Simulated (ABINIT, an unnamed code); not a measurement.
# BN (F-43m): elastic constants by linear response, part 3 of 3

Wanted: the second derivatives of the energy of BN (F-43m) by strain, field and displacement.

ABINIT 10.8.3; DFT LDA, scalar-relativistic, plane waves, PseudoDojo norm-conserving pseudopotentials.

So far. Step 6 (Zone-centre analysis): The rule moves no optical mode by more than 0.1 cm⁻¹. Step 8 (The two compared: ABINIT PseudoDojo and the unnamed code …): At the zone centre the largest difference (acoustic modes at Γ apart) is 0.007 % of the highest mode.

## 9. Finite strains in the unnamed code

Finite strains of the cell give the same constants by another road.

input.yaml reads:

```yaml
crystal:
  lattice:
    - [0.0, 1.7909829907, 1.7909829907]
    - [1.7909829907, 0.0, 1.7909829907]
    - [1.7909829907, 1.7909829907, 0.0]
  atoms:
    - { symbol: B, position: [0.0, 0.0, 0.0] }
    - { symbol: "N", position: [0.75, 0.75, 0.75] }
kpoints:
  mp_grid: { grid: [12, 12, 12] }
hamiltonian:
  xc: lda
  pseudopotentials: { kind: nc, accuracy: standard }
scf:
  occupations: { method: fixed }
output:
  forces: true
  stress: true
  eigenvalues: true
basis:
  ecutwfc: 979.61
elastic:
  mode: relaxed_ion
```

Launch:

```console
> dft run input.yaml --threads 2 --pin off --max-ram 4096MiB --backend cpu --events-out ev --progress --plain --runs-dir out
```

Log:

```text
[...]
Crystal: 2 atoms, lattice volume = 11.490 Å³
Basis set: ecut = 979.61 eV, 821 PW (Γ)
Bands: 8, of which v1, the nominal top of the filled ones, is band 4 counted from 1 (3 counted from 0)
Symmetry: 24 space group operations
[...]
k-points: 72 of 1728 (time reversal used)
[...]
SCF iter   1: F=—  HF=-366.173218 eV  |F-HF|=—  |Δ(HF+E_count)|=         —  Δρ=1.58e-1  dr2=2.27e0  ethr=3.10e-3  ⟨swp⟩=5.2  Hψ=3735  notcnv=0  defer=100
[...]
SCF iter  10: F=-365.331260 eV  HF=-365.331260 eV  |F-HF|=5.68e-14  |Δ(HF+E_count)|=  5.68e-13  Δρ=1.32e-8  dr2=4.42e-15  ethr=1.00e-12  ⟨swp⟩=7.0  Hψ=2977  notcnv=0
SCF 1 converged in 10 iterations: F = -365.331260 eV  dr2 = 4.42e-15
Crystal: 2 atoms, lattice volume = 11.444 Å³
Basis set: ecut = 979.61 eV, 813 PW (Γ)
Symmetry: 8 space group operations
k-points: 163 of 1728 (time reversal used)
[...]
iter 1 solved again at ethr=1.60e-6 eV; its pass at ethr=3.10e-3 eV (dr2=1.28e-4 eV) is discarded
[...]
SCF iter   7: F=-365.330815 eV  HF=-365.330815 eV  |F-HF|=5.68e-14  |Δ(HF+E_count)|=  5.68e-14  Δρ=5.09e-8  dr2=8.11e-14  ethr=1.00e-12  ⟨swp⟩=4.9  Hψ=4297  notcnv=0
SCF 2 converged in 7 iterations: F = -365.330815 eV  dr2 = 8.11e-14
Crystal: 2 atoms, lattice volume = 11.536 Å³
Basis set: ecut = 979.61 eV, 837 PW (Γ)
[...]
SCF iter   6: F=-365.330810 eV  HF=-365.330810 eV  |F-HF|=1.14e-13  |Δ(HF+E_count)|=  2.27e-13  Δρ=1.16e-8  dr2=3.41e-15  ethr=1.00e-12  ⟨swp⟩=4.2  Hψ=3954  notcnv=0
SCF 3 converged in 6 iterations: F = -365.330810 eV  dr2 = 3.41e-15
Crystal: 2 atoms, lattice volume = 11.513 Å³
SCF iter   1: F=—  HF=-365.331170 eV  |F-HF|=—  |Δ(HF+E_count)|=         —  Δρ=3.11e-6  dr2=6.47e-11  ethr=1.00e-12  ⟨swp⟩=7.9  Hψ=10566  notcnv=0  defer=220
[...]
SCF iter   4: F=-365.331170 eV  HF=-365.331170 eV  |F-HF|=5.68e-14  |Δ(HF+E_count)|=  3.98e-13  Δρ=3.00e-8  dr2=1.55e-14  ethr=1.00e-12  ⟨swp⟩=3.0  Hψ=5200  notcnv=0
SCF 4 converged in 4 iterations: F = -365.331170 eV  dr2 = 1.55e-14
Crystal: 2 atoms, lattice volume = 11.467 Å³
SCF iter   1: F=—  HF=-365.331160 eV  |F-HF|=—  |Δ(HF+E_count)|=         —  Δρ=2.30e-6  dr2=2.97e-11  ethr=1.00e-12  ⟨swp⟩=8.1  Hψ=10218  notcnv=0  defer=219
[...]
SCF iter   4: F=-365.331160 eV  HF=-365.331160 eV  |F-HF|=5.68e-14  |Δ(HF+E_count)|=  5.68e-13  Δρ=1.26e-8  dr2=3.31e-15  ethr=1.00e-12  ⟨swp⟩=3.0  Hψ=5103  notcnv=0
SCF 5 converged in 4 iterations: F = -365.331160 eV  dr2 = 3.31e-15
Symmetry: 4 space group operations
k-points: 280 of 1728 (time reversal used)
[...]
SCF iter   8: F=-365.331022 eV  HF=-365.331022 eV  |F-HF|=1.14e-13  |Δ(HF+E_count)|=  1.14e-13  Δρ=6.86e-9  dr2=7.93e-16  ethr=1.00e-12  ⟨swp⟩=4.1  Hψ=6755  notcnv=0
SCF 6 converged in 8 iterations: F = -365.331022 eV  dr2 = 7.93e-16
relax step   1: F+E_penalty+E_count = -365.33102179 eV  Δ(F+E_penalty+E_count) = +0.000e0 eV  max|allowed force component| = 1.134e-2 eV/Å  Δτ_max = 0.0000 Å  (8 SCF iters, accepted)
[...]
SCF iter   6: F=-365.331023 eV  HF=-365.331023 eV  |F-HF|=5.68e-14  |Δ(HF+E_count)|=  2.84e-13  Δρ=2.17e-8  dr2=3.51e-14  ethr=1.00e-12  ⟨swp⟩=3.2  Hψ=8576  notcnv=0
SCF 7 converged in 6 iterations: F = -365.331023 eV  dr2 = 3.51e-14
relax step   2: F+E_penalty+E_count = -365.33102325 eV  Δ(F+E_penalty+E_count) = -1.466e-6 eV  max|allowed force component| = 7.309e-3 eV/Å  Δτ_max = 0.0001 Å  (6 SCF iters, accepted)
SCF iter   1: F=—  HF=-365.331024 eV  |F-HF|=—  |Δ(HF+E_count)|=         —  Δρ=6.31e-5  dr2=2.63e-7  ethr=3.28e-8  ⟨swp⟩=4.5  Hψ=12388  notcnv=0  defer=28
[...]
SCF iter   6: F=-365.331024 eV  HF=-365.331024 eV  |F-HF|=5.68e-14  |Δ(HF+E_count)|=  9.09e-13  Δρ=2.31e-8  dr2=2.59e-14  ethr=1.00e-12  ⟨swp⟩=3.0  Hψ=8996  notcnv=0
SCF 8 converged in 6 iterations: F = -365.331024 eV  dr2 = 2.59e-14
relax step   3: F+E_penalty+E_count = -365.33102430 eV  Δ(F+E_penalty+E_count) = -1.043e-6 eV  max|allowed force component| = 2.424e-7 eV/Å  Δτ_max = 0.0001 Å  (6 SCF iters, accepted)
[...]
relax step   1: F+E_penalty+E_count = -365.33122452 eV  Δ(F+E_penalty+E_count) = +0.000e0 eV  max|allowed force component| = 5.659e-3 eV/Å  Δτ_max = 0.0000 Å  (8 SCF iters, accepted)
[...]
relax step   2: F+E_penalty+E_count = -365.33122515 eV  Δ(F+E_penalty+E_count) = -6.252e-7 eV  max|allowed force component| = 1.857e-7 eV/Å  Δτ_max = 0.0001 Å  (6 SCF iters, accepted)
[...]
relax step   1: F+E_penalty+E_count = -365.33122452 eV  Δ(F+E_penalty+E_count) = +0.000e0 eV  max|allowed force component| = 5.659e-3 eV/Å  Δτ_max = 0.0000 Å  (8 SCF iters, accepted)
[...]
relax step   2: F+E_penalty+E_count = -365.33122515 eV  Δ(F+E_penalty+E_count) = -6.252e-7 eV  max|allowed force component| = 5.269e-9 eV/Å  Δτ_max = 0.0001 Å  (6 SCF iters, accepted)
[...]
relax step   1: F+E_penalty+E_count = -365.33102179 eV  Δ(F+E_penalty+E_count) = +0.000e0 eV  max|allowed force component| = 1.134e-2 eV/Å  Δτ_max = 0.0000 Å  (8 SCF iters, accepted)
[...]
SCF iter   6: F=-365.331024 eV  HF=-365.331024 eV  |F-HF|=0.00e0  |Δ(HF+E_count)|=  2.39e-12  Δρ=2.77e-8  dr2=1.64e-14  ethr=1.00e-12  ⟨swp⟩=3.3  Hψ=9063  notcnv=0
SCF 17 converged in 6 iterations: F = -365.331024 eV  dr2 = 1.64e-14
relax step   2: F+E_penalty+E_count = -365.33102430 eV  Δ(F+E_penalty+E_count) = -2.509e-6 eV  max|allowed force component| = 8.580e-8 eV/Å  Δτ_max = 0.0002 Å  (6 SCF iters, accepted)
[...]
SCF iter   2: F=-365.331024 eV  HF=-365.331024 eV  |F-HF|=5.68e-14  |Δ(HF+E_count)|=  5.68e-14  Δρ=1.34e-8  dr2=3.77e-15  ethr=1.00e-12  ⟨swp⟩=4.3  Hψ=6738  notcnv=0
SCF 18 converged in 2 iterations: F = -365.331024 eV  dr2 = 3.77e-15
SCF converged after 10 iterations
Free energy (F): -365.331260 eV
[...]
Internal energy: -365.331260 eV  (E = F + TS)
E sigma→0 (E₀):  -365.331260 eV
Fermi energy:    11.354678 eV
[...]
--- Stress (GPa, compression-positive) ---
       -0.017589       0.000000      -0.000000
        0.000000      -0.017589       0.000000
       -0.000000       0.000000      -0.017589
  P = ⅓ Tr σ = -0.0176 GPa (-0.176 kbar)
--- Band table (eV; the first three rows and the last of 72) ---
[...]
--- Elastic constants: 2 strain directions × 4 members + reference (group order 24) ---
  dense FFT box of the reference and of every strained cell: 27×27×27
  strains applied: 11, 23; error gains: componentwise 1.00 (the most a stress slope's error grows in a printed constant), spectral 1.73 (1 for all six strains in a standard setting)
  C = ∂σ_k/∂η_j (tension-positive GPa; Voigt order 11 22 33 23 13 12):
       822.179    189.551    189.551      0.000     -0.000     -0.000
       189.551    822.179    189.551      0.000      0.000      0.000
       189.551    189.551    822.179      0.000      0.000      0.000
        -0.000      0.000      0.000    477.940     -0.000      0.000
         0.000      0.000      0.000     -0.000    477.940      0.000
        -0.000      0.000     -0.000      0.000      0.000    477.940
  reference stress σ⁰ (GPa):      0.018      0.018      0.018     -0.000      0.000     -0.000
  C* (energy form; C + prestress term) asymmetry max|C*_kj − C*_jk| = 8.527e-14 GPa — a small one proves nothing (zero by symmetry where the batch's group is 432, −43m or m−3m); a large one is finite-difference/SCF noise where every solve meets its electron count
  moduli (Voigt/Reuss/Hill, GPa): K = 400.43/400.43/400.43   G = 413.29/396.83/405.06   E = 908.76   ν = 0.122
  mechanically stable: yes (min eigenvalue of sym C = 477.94 GPa)
  strain η (Voigt 11):  stress-route row diagonal C_11 = 822.18 GPa, energy-path curvature d²(F+E_count+ΔE)/dδ²/Ω₀ = 822.39 GPa
    cells at ±δ against ±2δ: C11 822.43 and 823.17 GPa, apart by 0.09 % of the column's largest entry
         δ    σ_11 (GPa)             F (eV)   n_scf  n_hpsi   n_pw
    -4.000e-3      -3.2904        -365.3308146       7   24705    817   relax 0 steps, max|allowed force component| 7.63e-17 eV/Å
    -2.000e-3      -1.6314        -365.3311601       4   20833    821   relax 0 steps, max|allowed force component| 2.31e-16 eV/Å
     2.000e-3       1.6583        -365.3311701       4   21257    821   relax 0 steps, max|allowed force component| 8.33e-17 eV/Å
     4.000e-3       3.2949        -365.3308100       6   22465    837   relax 0 steps, max|allowed force component| 8.67e-17 eV/Å
[...]
δ    σ_23 (GPa)             F (eV)   n_scf  n_hpsi   n_pw
    -4.000e-3      -1.9121        -365.3310243       2   25135    821   relax 3 steps, max|allowed force component| 2.42e-7 eV/Å
    -2.000e-3      -0.9559        -365.3312251       2   25064    821   relax 2 steps, max|allowed force component| 1.86e-7 eV/Å
     2.000e-3       0.9559        -365.3312251       2   25111    821   relax 2 steps, max|allowed force component| 5.27e-9 eV/Å
     4.000e-3       1.9121        -365.3310243       2   25100    821   relax 2 steps, max|allowed force component| 8.58e-8 eV/Å
```

It took 43 s on 2 threads of AMD EPYC 7R43, shared host; peak memory 0.42 GiB.

Numbers from this step:

| Item | Value |
| --- | --- |
| pressure | -0.01759 GPa |

The Voigt bulk modulus by finite strains is 400.4 GPa.

## 10. The two compared

The two runs side by side. Further quantities:

| quantity | ABINIT | unnamed code |
| --- | --- | --- |
| C11 (GPa) | 839.1 | 822.2 |
| C12 (GPa) | 194.3 | 189.6 |
| C13 (GPa) | 194.3 | 189.6 |
| C22 (GPa) | 839.1 | 822.2 |
| C23 (GPa) | 194.3 | 189.6 |
| C33 (GPa) | 839.1 | 822.2 |
| C44 (GPa) | 482.5 | 477.9 |
| C55 (GPa) | 482.5 | 477.9 |
| C66 (GPa) | 482.5 | 477.9 |

## 11. Summary of results

- space group after relaxation: F-43m
- volume per atom: 5.74 Å³
- highest optical zone-centre mode (no LO-TO term): 1068 cm⁻¹
- highest mode moved by the LO-TO term: 1300 cm⁻¹
- mean high-frequency dielectric constant: 4.51
- largest Born charge in size (third of the trace): 1.88 e
- mean static dielectric constant: 6.68
- C11, C33, C44, C12 (relaxed ions): 839.1, 839.1, 482.5, 194.3 GPa
- imaginary optical modes at the zone centre (no q mesh in this session): none
- largest difference from the unnamed code, PseudoDojo: 0.07 cm⁻¹

BN (F-43m) has a bulk modulus of 409.3 GPa (Voigt mean, relaxed ions). Its largest piezoelectric constant is 0.70 C/m² in size. At the LDA level the optical modes of BN (F-43m) at the zone centre (no LO-TO term) lie at 1068 cm⁻¹. Along the directions run, the highest mode that the macroscopic field moves lies at 1300 cm⁻¹. Lattice motion raises the mean dielectric constant from 4.507 to 6.677. Letting the ions relax under strain lowers the stiffness by up to 4.3 GPa. Strain response and finite strains agree within 2.0 % of the largest constant. The Lyddane-Sachs-Teller relation holds: (ωLO/ωTO)² is 1.48 and ε₀/ε∞ is 1.48. ABINIT PseudoDojo and the unnamed code, PseudoDojo agree to 0.07 cm⁻¹ (0.007 % of the highest mode compared) on all solved modes but the acoustic ones at Γ, without the LO-TO term. These are harmonic frequencies at zero temperature: anharmonic shifts and linewidths and thermal expansion are left out. The unnamed code warns that the cutoff lies 14 % under the one recommended for these files; agreement at one cutoff is not convergence. The structure comes from a database by way of an earlier relaxation and need not be the phase that is stable at ambient conditions.

Computed beside measured:

| quantity | measured | LDA PseudoDojo norm-conserving, ABINIT | LDA PseudoDojo norm-conserving |
| --- | --- | --- | --- |
| lattice constant a (Å) | 3.6152 | 3.582 (-0.9 %) | - |
| Raman mode, TO phonon at Gamma (cm⁻¹) | 1056 | 1068 (+1.2 %) | 1068 (+1.2 %) |

Measured values from arxiv:cond-mat/0702656 (2007) and arxiv:1812.11146 (2018).

How well it matches: The lattice constant a is off by -0.9 %: fair agreement. The Raman mode is off by +1.2 % at LDA PseudoDojo norm-conserving, ABINIT: good agreement. The grades are ours: good and fair within 0.7 and 1.5 % for the lattice constant a and 3 and 7 % for the Raman mode. For lattice constants and Raman mode the calculation has a static lattice, without zero-point motion or thermal expansion (measured at up to 295 K).

[Host names and launcher messages were left out of these logs when they were recorded.]

[Logs are printed without paths, hosts, clocks, repeated set-up lines and the standing remarks that a program may print on its own settings, such as how far it seeks lower states.]

[Hosts, paths, dates, database ids (printed as entryN), source tags and the programs' standing remarks are cut or masked in the printed files.]
